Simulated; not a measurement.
**TlBi2 (P6/mmm): phonon-mediated transition temperature**

Aim: the phonon-mediated transition temperature of TlBi2 (P6/mmm) at ambient pressure, over a range of μ*. The cell shown first is a relaxed one, from steps not shown here.

Calculated with an electronic-structure code; DFT PBEsol, scalar-relativistic, plane waves, PAW; PAW set soft_1.

The experiments to compare with:

For TlBi2 (polycrystal annealed at 210 C and quenched), “Superconductivity in TlBi2 with a large Kadowaki-Woods ratio” (2022, arxiv:2204.04863) gives, by resistivity, magnetisation and specific heat: superconducting transition temperature (bulk superconducting transition) 6.2 K.

### Step 1. The cell after earlier relaxation steps

It takes space group P6/mmm (No. 191, hexagonal). The conventional cell has a = 5.627 Å, b = 5.627 Å, c = 3.345 Å, α = 90.00°, β = 90.00°, γ = 120.00°. Nearest to Tl lie 2 Tl at 3.34 Å and 12 Bi at 3.65 Å. Bi has 5 Bi at 3.25 to 3.34 Å and 6 Tl at 3.65 Å nearest. Farther neighbours are not listed.

### Step 2. Resistivity: q 3×3×2, k 6×6×6, scattering 8×8×12

The run that gives the couplings also evaluates McMillan's and Allen and Dynes's formulas and, where asked, the Eliashberg equations, over a range of μ*.

Contents of input.yaml:

```yaml
crystal:
  lattice:
    - [5.6265355494, 0.0, 0.0]
    - [-2.8132677747, 4.8727227211, 0.0]
    - [0.0, 0.0, 3.3447116108]
  atoms:
    - { symbol: Tl, position: [0.0, 0.0, 0.0] }
    - { symbol: Bi, position: [0.6666666667, 0.3333333333, 0.5] }
    - { symbol: Bi, position: [0.3333333333, 0.6666666667, 0.5] }
kpoints:
  mp_grid: { grid: [6, 6, 6] }
hamiltonian:
  xc: pbesol
  pseudopotentials: { kind: paw, paw: { folder: soft_1 }, xc_functional: pbe }
scf:
  occupations: { method: methfessel_paxton, width: 0.2 }
output:
  eigenvalues: true
phonons:
  method: dfpt
  qmesh: [3, 3, 2]
  temperatures: { t_max: 1000, t_step: 50 }
  qpath:
    path:
      - [[0.0, 0.0, 0.0], [0.5, 0.0, 0.0], [0.33333333, 0.33333333, 0.0], [0.0, 0.0, 0.0], [0.0, 0.0, 0.5], [0.5, 0.0, 0.5], [0.33333333, 0.33333333, 0.5], [0.0, 0.0, 0.5]]
      - [[0.5, 0.0, 0.5], [0.5, 0.0, 0.0]]
    npoints: 6
  electrical_resistivity:
    mesh: [8, 8, 12]
    temperatures: [20.0, 50.0, 80.0, 100.0, 150.0, 200.0, 273.0, 300.0, 400.0, 500.0, 600.0, 800.0]
  superconductivity: { mesh: [8, 8, 12] }
```

Command:

```sh
$ dft run input.yaml --threads 16 --pin off --max-ram 92160MiB --backend cuda --events-out ev --progress --plain --runs-dir out --max-vram 78GiB
```

Numbers of over 12 decimals in the logs are rounded to 6 here.

The log of the run:

```text
Engine: dft, aarch64-unknown-linux-gnu
Pseudopotentials: kind: paw
Pseudopotential: Tl, paw, valence charge 13, recommended cutoff 420 eV (normal), soft_1/Tl.paw
Pseudopotential: Bi, paw, valence charge 15, recommended cutoff 420 eV (normal), soft_1/Bi.paw
Functional definition: PBEsol
  exchange = pbesol_x
  correlation = pbesol_c
[...]
Crystal: 3 atoms, lattice volume = 91.700 Å³
Basis set: ecut = 420 eV, 1823 PW (Γ), exchange–correlation on 80×80×48 points (8 copies of the dense FFT grid, shifted against one another)
Bands: 26, of which v1, the nominal top of the filled ones, is band 22 counted from 1 (21 counted from 0)
Symmetry: 24 space group operations
k-points: 28 of 216
Non-local potential: Tl, projectors of the file, l = 0: 2, l = 1: 2, l = 2: 2, l = 3: 1
Non-local potential: Bi, projectors of the file, l = 0: 2, l = 1: 2, l = 2: 2, l = 3: 1
PAW form: soft (Blöchl's): semilocal exchange-correlation on the pseudo side does not see the compensation charge
PAW frozen core: Tl, regenerated for the run's functional, and the local potential with it (the file was generated under x = pbe(κ = 0.804, μ = 0.219515), c = pbe(β = 0.066725))
PAW frozen core: Bi, regenerated for the run's functional, and the local potential with it (the file was generated under x = pbe(κ = 0.804, μ = 0.219515), c = pbe(β = 0.066725))
PAW one-centre angular grid: Tl, 590 points (default); XC on 64 Gauss nodes
PAW one-centre angular grid: Bi, 590 points (default); XC on 64 Gauss nodes
Initial density: superposition of atomic densities (chi_scale 0.1, normalization cell, long waves kept (reshape's long-wave potential 0.00 eV rms))
Initial wavefunctions: pseudopotential atomic-orbital guess
[...]
Functional: x = pbesol(κ = 0.804, μ = 0.123457), c = pbesol(β = 0.046)
SCF iter   1: F=—  HF=-35786.973365 eV  |F-HF|=—  |Δ(HF+E_count)|=         —  Δρ=1.76e-2  dr2=9.04e-1  ethr=3.10e-3  ⟨swp⟩=5.9  Hψ=3487  notcnv=0
preconditioner: auto → Resta (q_TF=auto, 2.405 Å⁻¹)  ε∞=3.2  [insulator: Δε(μ)=0.260 eV  Ē_g=17.282 eV  σ=0.200 eV  W_gap=0.70  n_scr=26 (ndim 8)  ℏωp=25.4 eV  f_vac=0.000  D(μ)=2.57/eV (n_scr^D=14)  ε∞_Penn≈3.2]
SCF iter   2: F=—  HF=-35786.697178 eV  |F-HF|=—  |Δ(HF+E_count)|=   2.76e-1  S|Δr|=    0.00e0  Δρ=6.34e-3  dr2=9.52e-2  ethr=2.10e-3  ⟨swp⟩=3.3  Hψ=1450  notcnv=0
[...]
SCF iter   9: F=-35786.661116 eV  HF=-35786.661116 eV  |F-HF|=0.00e0  |Δ(HF+E_count)|=  7.28e-12  S|Δr|=    0.00e0  Δρ=4.66e-8  dr2=1.86e-12  ethr=1.00e-12  ⟨swp⟩=6.4  Hψ=4861  notcnv=0
SCF 1 converged in 9 iterations: F = -35786.661116 eV  dr2 = 1.86e-12
  greatest PAW one-centre occupation: 0.988 electrons in one spin orbital (limit 2), on the Bi atom at site 2 (counted from 0), in its partial waves of l = 2
phonons: the bands overlap, so this run is a metal and interpolates without the dipole-dipole term. If the crystal is really an insulator or semiconductor, its LO-TO splitting is missing
[...]
NSCF: frozen V_eff on 28 k-points, pencils in batches of 32, up to order 104
[...]
NSCF: frozen V_eff on 28 k-points
[...]
DFPT response loops at q = (0, 0, 0) (fractional): preconditioner auto → Kerker (q_TF=auto, 2.405 Å⁻¹) (partly filled bands, converged f_vac=0.000); β = 1.00, the filter's whole step (`scf.mixing.beta` (0.50) is not read by the response loops under this deck's `scf.mixing.preconditioner`; to damp them name `kerker` or `kerker_dos`, under which they read `scf.mixing.beta`, and type it under 1.00, their step now; both keys bind the ground state too); Anderson in place of MSR1; while a model of the screening serves, it and β = 1 on shorter waves in the place of filter and β
[...]
NSCF: frozen V_eff on 28 k-points
[...]
DFPT response loops at q = (0, 0, -0.5) (fractional): mixed as the last ones told, above
[...]
DFPT response loops at q = (0, 0.333333, 0) (fractional): mixed as the last ones told, above
[...]
DFPT response loops at q = (0, 0.333333, -0.5) (fractional): mixed as the last ones told, above
[...]
DFPT response loops at q = (0.333333, 0.333333, 0) (fractional): mixed as the last ones told, above
[...]
SCF 2 converged in 9 iterations: F = -35786.661116 eV  dr2 = 1.85e-12
[...]
SCF converged after 9 iterations
[...]
mean free path at 80 K (of a tensor a third of its trace): 19.1 nm by what each carries, 17.2 by the Fermi surface alone
  Hall coefficient in a weak field at 80 K (a third of the trace): 3.591e-11 m³/C (as a tensor it moves by 29.5 % between the two finest meshes); by each state's relaxation time: 2.818e-11 m³/C; by a constant relaxation time: -4.744e-11 m³/C
  mean free path at 100 K (of a tensor a third of its trace): 14.8 nm by what each carries, 13.4 by the Fermi surface alone
  Hall coefficient in a weak field at 100 K (a third of the trace): 3.648e-11 m³/C (as a tensor it moves by 31.1 % between the two finest meshes); by each state's relaxation time: 2.896e-11 m³/C; by a constant relaxation time: -4.779e-11 m³/C
  mean free path at 150 K (of a tensor a third of its trace): 9.64 nm by what each carries, 8.68 by the Fermi surface alone
  Hall coefficient in a weak field at 150 K (a third of the trace): 3.715e-11 m³/C (as a tensor it moves by 27.5 % between the two finest meshes); by each state's relaxation time: 2.967e-11 m³/C; by a constant relaxation time: -4.808e-11 m³/C
  mean free path at 200 K (of a tensor a third of its trace): 7.19 nm by what each carries, 6.47 by the Fermi surface alone
  Hall coefficient in a weak field at 200 K (a third of the trace): 3.694e-11 m³/C (as a tensor it moves by 35.1 % between the two finest meshes); by each state's relaxation time: 2.939e-11 m³/C; by a constant relaxation time: -4.790e-11 m³/C
  mean free path at 273 K (of a tensor a third of its trace): 5.29 nm by what each carries, 4.74 by the Fermi surface alone
  Hall coefficient in a weak field at 273 K (a third of the trace): 3.620e-11 m³/C (as a tensor it moves by 34.9 % between the two finest meshes); by each state's relaxation time: 2.854e-11 m³/C; by a constant relaxation time: -4.751e-11 m³/C
  mean free path at 300 K (of a tensor a third of its trace): 4.82 nm by what each carries, 4.32 by the Fermi surface alone
  Hall coefficient in a weak field at 300 K (a third of the trace): 3.595e-11 m³/C (as a tensor it moves by 34.0 % between the two finest meshes); by each state's relaxation time: 2.826e-11 m³/C; by a constant relaxation time: -4.738e-11 m³/C
  mean free path at 400 K (of a tensor a third of its trace): 3.65 nm by what each carries, 3.26 by the Fermi surface alone
  Hall coefficient in a weak field at 400 K (a third of the trace): 3.440e-11 m³/C (as a tensor it moves by 34.1 % between the two finest meshes); by each state's relaxation time: 2.670e-11 m³/C; by a constant relaxation time: -4.710e-11 m³/C
  mean free path at 500 K (of a tensor a third of its trace): 2.95 nm by what each carries, 2.62 by the Fermi surface alone
  Hall coefficient in a weak field at 500 K (a third of the trace): 3.265e-11 m³/C (as a tensor it moves by 34.1 % between the two finest meshes); by each state's relaxation time: 2.496e-11 m³/C; by a constant relaxation time: -4.702e-11 m³/C
  mean free path at 600 K (of a tensor a third of its trace): 2.48 nm by what each carries, 2.20 by the Fermi surface alone
  Hall coefficient in a weak field at 600 K (a third of the trace): 3.103e-11 m³/C (as a tensor it moves by 34.4 % between the two finest meshes); by each state's relaxation time: 2.334e-11 m³/C; by a constant relaxation time: -4.703e-11 m³/C
  mean free path at 800 K (of a tensor a third of its trace): 1.89 nm by what each carries, 1.66 by the Fermi surface alone
  Hall coefficient in a weak field at 800 K (a third of the trace): 2.830e-11 m³/C (as a tensor it moves by 34.0 % between the two finest meshes); by each state's relaxation time: 2.051e-11 m³/C; by a constant relaxation time: -4.701e-11 m³/C
  the resistivity times a path that all electrons share, by the Fermi surface of the deck's mesh alone (a third of the trace): 9.956e-16 Ω·m²
  not converged in the mesh (λ; λ_tr; the resistivity at 20 K by 68.72 %; the resistivity at 50 K by 78.97 %; the resistivity at 80 K by 66.07 %; the resistivity at 100 K by 58.00 %; the resistivity at 150 K by 50.43 %; the resistivity at 200 K by 46.02 %; the resistivity at 273 K by 41.98 %; the resistivity at 300 K by 41.47 %; the resistivity at 400 K by 39.51 %; the resistivity at 500 K by 39.17 %; the resistivity [...]
  vibrations of 18 cells: unjudged by the run; compare a larger repeat
  the changes of the potential over all sites missed a rigid shift's by 0.00 % (the site terms' by 0.04 %)
  between the force constants' wavevectors the phonons are obtained by Fourier interpolation alone: along a vector of fewer than three repeats the shortest translation of the supercell is 6.689 Å, and under 8.121 Å the phonon self-energy is left out by default: enlarge phonons.supercell (under dfpt, phonons.qmesh)
--- Superconductivity: potentials and phonons of a 3×3×2 supercell ---
           mesh         λ    ħω_log (meV)  μ* declared at (meV)
         8×8×12    1.2096           5.154                6.147
          4×4×6    3.7910           6.546                8.451
  λ by the species' shares of the modes' patterns: Tl 0.3386, Bi 0.8710
  with the Fermi level up to 11.9 meV (the hardest mode) off, states and modes as they are: density of states 0.7519 to 0.8370 /eV of one spin and cell, λ 1.1459 to 1.2329
  transition temperature on the deck's mesh (K), isotropic and anisotropic, restricted to the Fermi surface (FSR) and over the full bandwidth (FBW), and the last with the density of states resolved in a narrower window:
        μ*   McMillan   Allen–Dynes      iso. FSR      iso. FBW    aniso. FSR    aniso. FBW  narrow window
      0.08      5.814         6.377         6.260         6.260         6.467         6.460          6.456
      0.10      5.407         5.882         5.703         5.701         5.914         5.907          5.904
      0.12      5.002         5.404         5.167         5.165         5.383         5.376          5.373
      0.13      4.801         5.170         4.907         4.905         5.125         5.119          5.117
      0.14      4.602         4.941         4.654         4.651         4.873         4.868          4.866
      0.16      4.207         4.493         4.164         4.162         4.387         4.383          4.382
      0.20      3.440         3.641         3.258         3.260         3.484         3.485          3.487
  isotope coefficients −∂ln Tc/∂ln M under μ* = 0.13, the force constants as they are, of the isotropic transitions restricted to the Fermi surface and over the full bandwidth: Tl 0.106 and 0.106, Bi 0.350 and 0.350
  gaps at the Fermi level over the full bandwidth under μ* = 0.1, 1.477 K: 0.591 to 1.227 meV
  gaps at the Fermi level over the full bandwidth under μ* = 0.13, 1.280 K: 0.472 to 1.053 meV
  gaps at the Fermi level over the full bandwidth under μ* = 0.16, 1.096 K: 0.369 to 0.893 meV
  not converged in the mesh (λ, the transition temperature): between neighbouring meshes, the two finest first, λ moves by 213.42 % and the anisotropic transition temperature over the full bandwidth at μ* = 0.13 by 81.89 %; converged means that the two finest part by at most 2.00 % and 5.00 %
  vibrations of 18 cells: unjudged by the run; compare a larger repeat
  the changes of the potential over all sites missed a rigid shift's by 0.00 % (the site terms' by 0.04 %)
  between the force constants' wavevectors the phonons are obtained by Fourier interpolation alone: along a vector of fewer than three repeats the shortest translation of the supercell is 6.689 Å, and under 8.121 Å the phonon self-energy is left out by default: enlarge phonons.supercell (under dfpt, phonons.qmesh)
```

Run time: 20 s. Hardware: 1 × NVIDIA GB200 with 16 threads of Arm Neoverse V2, shared host; peak memory 1.7 GiB; 2.5 min of CPU time.

The column dr2 measures how far the density is from self-consistency, as an energy; F and HF (Harris–Foulkes) agree once it is small.

Numbers from this step:

* volume per atom: 30.57 Å³/atom
* metallic on mesh: yes
* gap on the k-mesh: 0 eV
* zero point energy: 0.02797 eV/cell
* share of imaginary modes in the plain interpolation between solved wavevectors: 0
* highest frequency, solved or plainly interpolated: 96.11 cm⁻¹
* Debye temperature (second moment): 99 K
* resistivity at 300 K: 22.89 μΩ cm, mean of the axes
* coupling constant λ: 1.21
* density of states at the Fermi level: 0.8211 states/eV a spin and cell
* log mean phonon energy ħω_log: 5.154 meV
* transport coupling constant λ_tr: 1.164, 1.164, 1.404 (xx, yy, zz)
* Drude plasma energy: 7.347, 7.347, 9.118 eV (xx, yy, zz)
* resistivity times mean free path: 11.18, 11.18, 7.514 × 10⁻¹⁶ Ω m² (xx, yy, zz)
* second-moment phonon energy ħω₂: 6.147 meV

Transition temperatures:

```tsv
μ*	McMillan Tc (K)	Allen–Dynes Tc (K)	isotropic Fermi-surface Tc (K)	isotropic full bandwidth Tc (K)	anisotropic Fermi-surface Tc (K)	anisotropic full bandwidth Tc (K)	anisotropic narrow window Tc (K)
0.08	5.81	6.38	6.26	6.26	6.47	6.46	6.46
0.1	5.41	5.88	5.7	5.7	5.91	5.91	5.9
0.12	5	5.4	5.17	5.16	5.38	5.38	5.37
0.13	4.8	5.17	4.91	4.91	5.13	5.12	5.12
0.14	4.6	4.94	4.65	4.65	4.87	4.87	4.87
0.16	4.21	4.49	4.16	4.16	4.39	4.38	4.38
0.2	3.44	3.64	3.26	3.26	3.48	3.49	3.49
```

### Step 3. Coupling and resistivity: q 3×3×3, k 6×6×9, scattering 8×8×12

The next rung changes the q mesh, which sets the reach of the force constants and couplings; the k mesh of the density and its response; the phonon self-energy between the q points, now taken in.

input.yaml: that of step 2 with these lines changed.

```diff
@@ -10,3 +10,3 @@
 kpoints:
-  mp_grid: { grid: [6, 6, 6] }
+  mp_grid: { grid: [6, 6, 9] }
 hamiltonian:
@@ -20,3 +20,3 @@
   method: dfpt
-  qmesh: [3, 3, 2]
+  qmesh: [3, 3, 3]
   temperatures: { t_max: 1000, t_step: 50 }
```

The log of the run:

```text
[...]
Crystal: 3 atoms, lattice volume = 91.700 Å³
Basis set: ecut = 420 eV, 1823 PW (Γ), exchange–correlation on 80×80×48 points (8 copies of the dense FFT grid, shifted against one another)
Bands: 26, of which v1, the nominal top of the filled ones, is band 22 counted from 1 (21 counted from 0)
Symmetry: 24 space group operations
k-points: 35 of 324
[...]
SCF iter   1: F=—  HF=-35787.056755 eV  |F-HF|=—  |Δ(HF+E_count)|=         —  Δρ=1.78e-2  dr2=9.50e-1  ethr=3.10e-3  ⟨swp⟩=5.9  Hψ=4120  notcnv=0
[...]
SCF iter   2: F=—  HF=-35786.853319 eV  |F-HF|=—  |Δ(HF+E_count)|=   2.03e-1  S|Δr|=    0.00e0  Δρ=1.05e-2  dr2=3.73e-1  ethr=2.21e-3  ⟨swp⟩=1.4  Hψ=1208  notcnv=0
[...]
SCF iter  11: F=-35786.719540 eV  HF=-35786.719540 eV  |F-HF|=7.28e-12  |Δ(HF+E_count)|=  1.46e-11  S|Δr|=    0.00e0  Δρ=2.66e-8  dr2=5.46e-13  ethr=1.00e-12  ⟨swp⟩=5.0  Hψ=3719  notcnv=0
SCF 1 converged in 11 iterations: F = -35786.719540 eV  dr2 = 5.46e-13
[...]
NSCF: frozen V_eff on 35 k-points, pencils in batches of 32, up to order 104
[...]
NSCF: frozen V_eff on 35 k-points
[...]
SCF 2 converged in 11 iterations: F = -35786.719540 eV  dr2 = 5.64e-13
[...]
SCF converged after 11 iterations
[...]
vibrations of 27 cells: unjudged by the run; compare a larger repeat
[...]
at the force constants' own smearing the fine mesh and the k-points of their solves give squared frequencies that differ by 47.1 % of the larger at the most, at (0.3333, 0.3333, 0)
--- Superconductivity: potentials and phonons of a 3×3×3 supercell ---
           mesh         λ    ħω_log (meV)  μ* declared at (meV)
         8×8×12    1.2487           5.045                6.078
          4×4×6    4.7899           6.781                8.149
  λ by the species' shares of the modes' patterns: Tl 0.3610, Bi 0.8876
[...]
0.08      5.897         6.503         6.362         6.363         6.616         6.606          6.620
      0.10      5.498         6.011         5.807         5.807         6.070         6.060          6.074
      0.12      5.102         5.536         5.274         5.273         5.546         5.537          5.550
      0.13      4.905         5.305         5.016         5.015         5.292         5.284          5.296
      0.14      4.709         5.077         4.764         4.764         5.043         5.037          5.047
      0.16      4.321         4.632         4.278         4.278         4.564         4.561          4.567
      0.20      3.565         3.786         3.378         3.382         3.676         3.679          3.678
[...]
vibrations of 27 cells: unjudged by the run; compare a larger repeat
[...]
```

It took 27 s on 1 × NVIDIA GB200 with 16 threads; peak memory 4.9 GiB.

Numbers from this step:

| Quantity | Value |
| --- | --- |
| zero point energy | 0.02989 eV/cell |
| highest frequency, solved or plainly interpolated | 89.64 cm⁻¹ |
| Debye temperature (second moment) | 106 K |
| resistivity at 300 K | 23.7 μΩ cm, mean of the axes |
| coupling constant λ | 1.249 |
| density of states at the Fermi level | 0.816 states/eV a spin and cell |
| log mean phonon energy ħω_log | 5.045 meV |
| transport coupling constant λ_tr | 1.24, 1.24, 1.411 (xx, yy, zz) |
| Drude plasma energy | 7.296, 7.296, 9.12 eV (xx, yy, zz) |
| resistivity times mean free path | 11.32, 11.32, 7.514 × 10⁻¹⁶ Ω m² (xx, yy, zz) |
| second-moment phonon energy ħω₂ | 6.078 meV |

Transition temperatures:

```tsv
μ*	McMillan Tc (K)	Allen–Dynes Tc (K)	isotropic Fermi-surface Tc (K)	isotropic full bandwidth Tc (K)	anisotropic Fermi-surface Tc (K)	anisotropic full bandwidth Tc (K)	anisotropic narrow window Tc (K)
0.08	5.9	6.5	6.36	6.36	6.62	6.61	6.62
0.1	5.5	6.01	5.81	5.81	6.07	6.06	6.07
0.12	5.1	5.54	5.27	5.27	5.55	5.54	5.55
0.13	4.9	5.3	5.02	5.02	5.29	5.28	5.3
0.14	4.71	5.08	4.76	4.76	5.04	5.04	5.05
0.16	4.32	4.63	4.28	4.28	4.56	4.56	4.57
0.2	3.56	3.79	3.38	3.38	3.68	3.68	3.68
```

Between step 2 and this run (k-mesh 6×6×9 and q mesh 3×3×3) the value for the log mean phonon energy ħω_log moves from 5.15 meV to 5.04 meV (-2 %).

(Part 1 of 2 ends here.)

[Logs are printed without paths, hosts, clocks, repeated set-up lines and the standing remarks that a program may print on its own settings, such as how far it seeks lower states.]

[Hosts, paths, dates, database ids (printed as entryN), source tags and the programs' standing remarks are cut or masked in the printed files.]
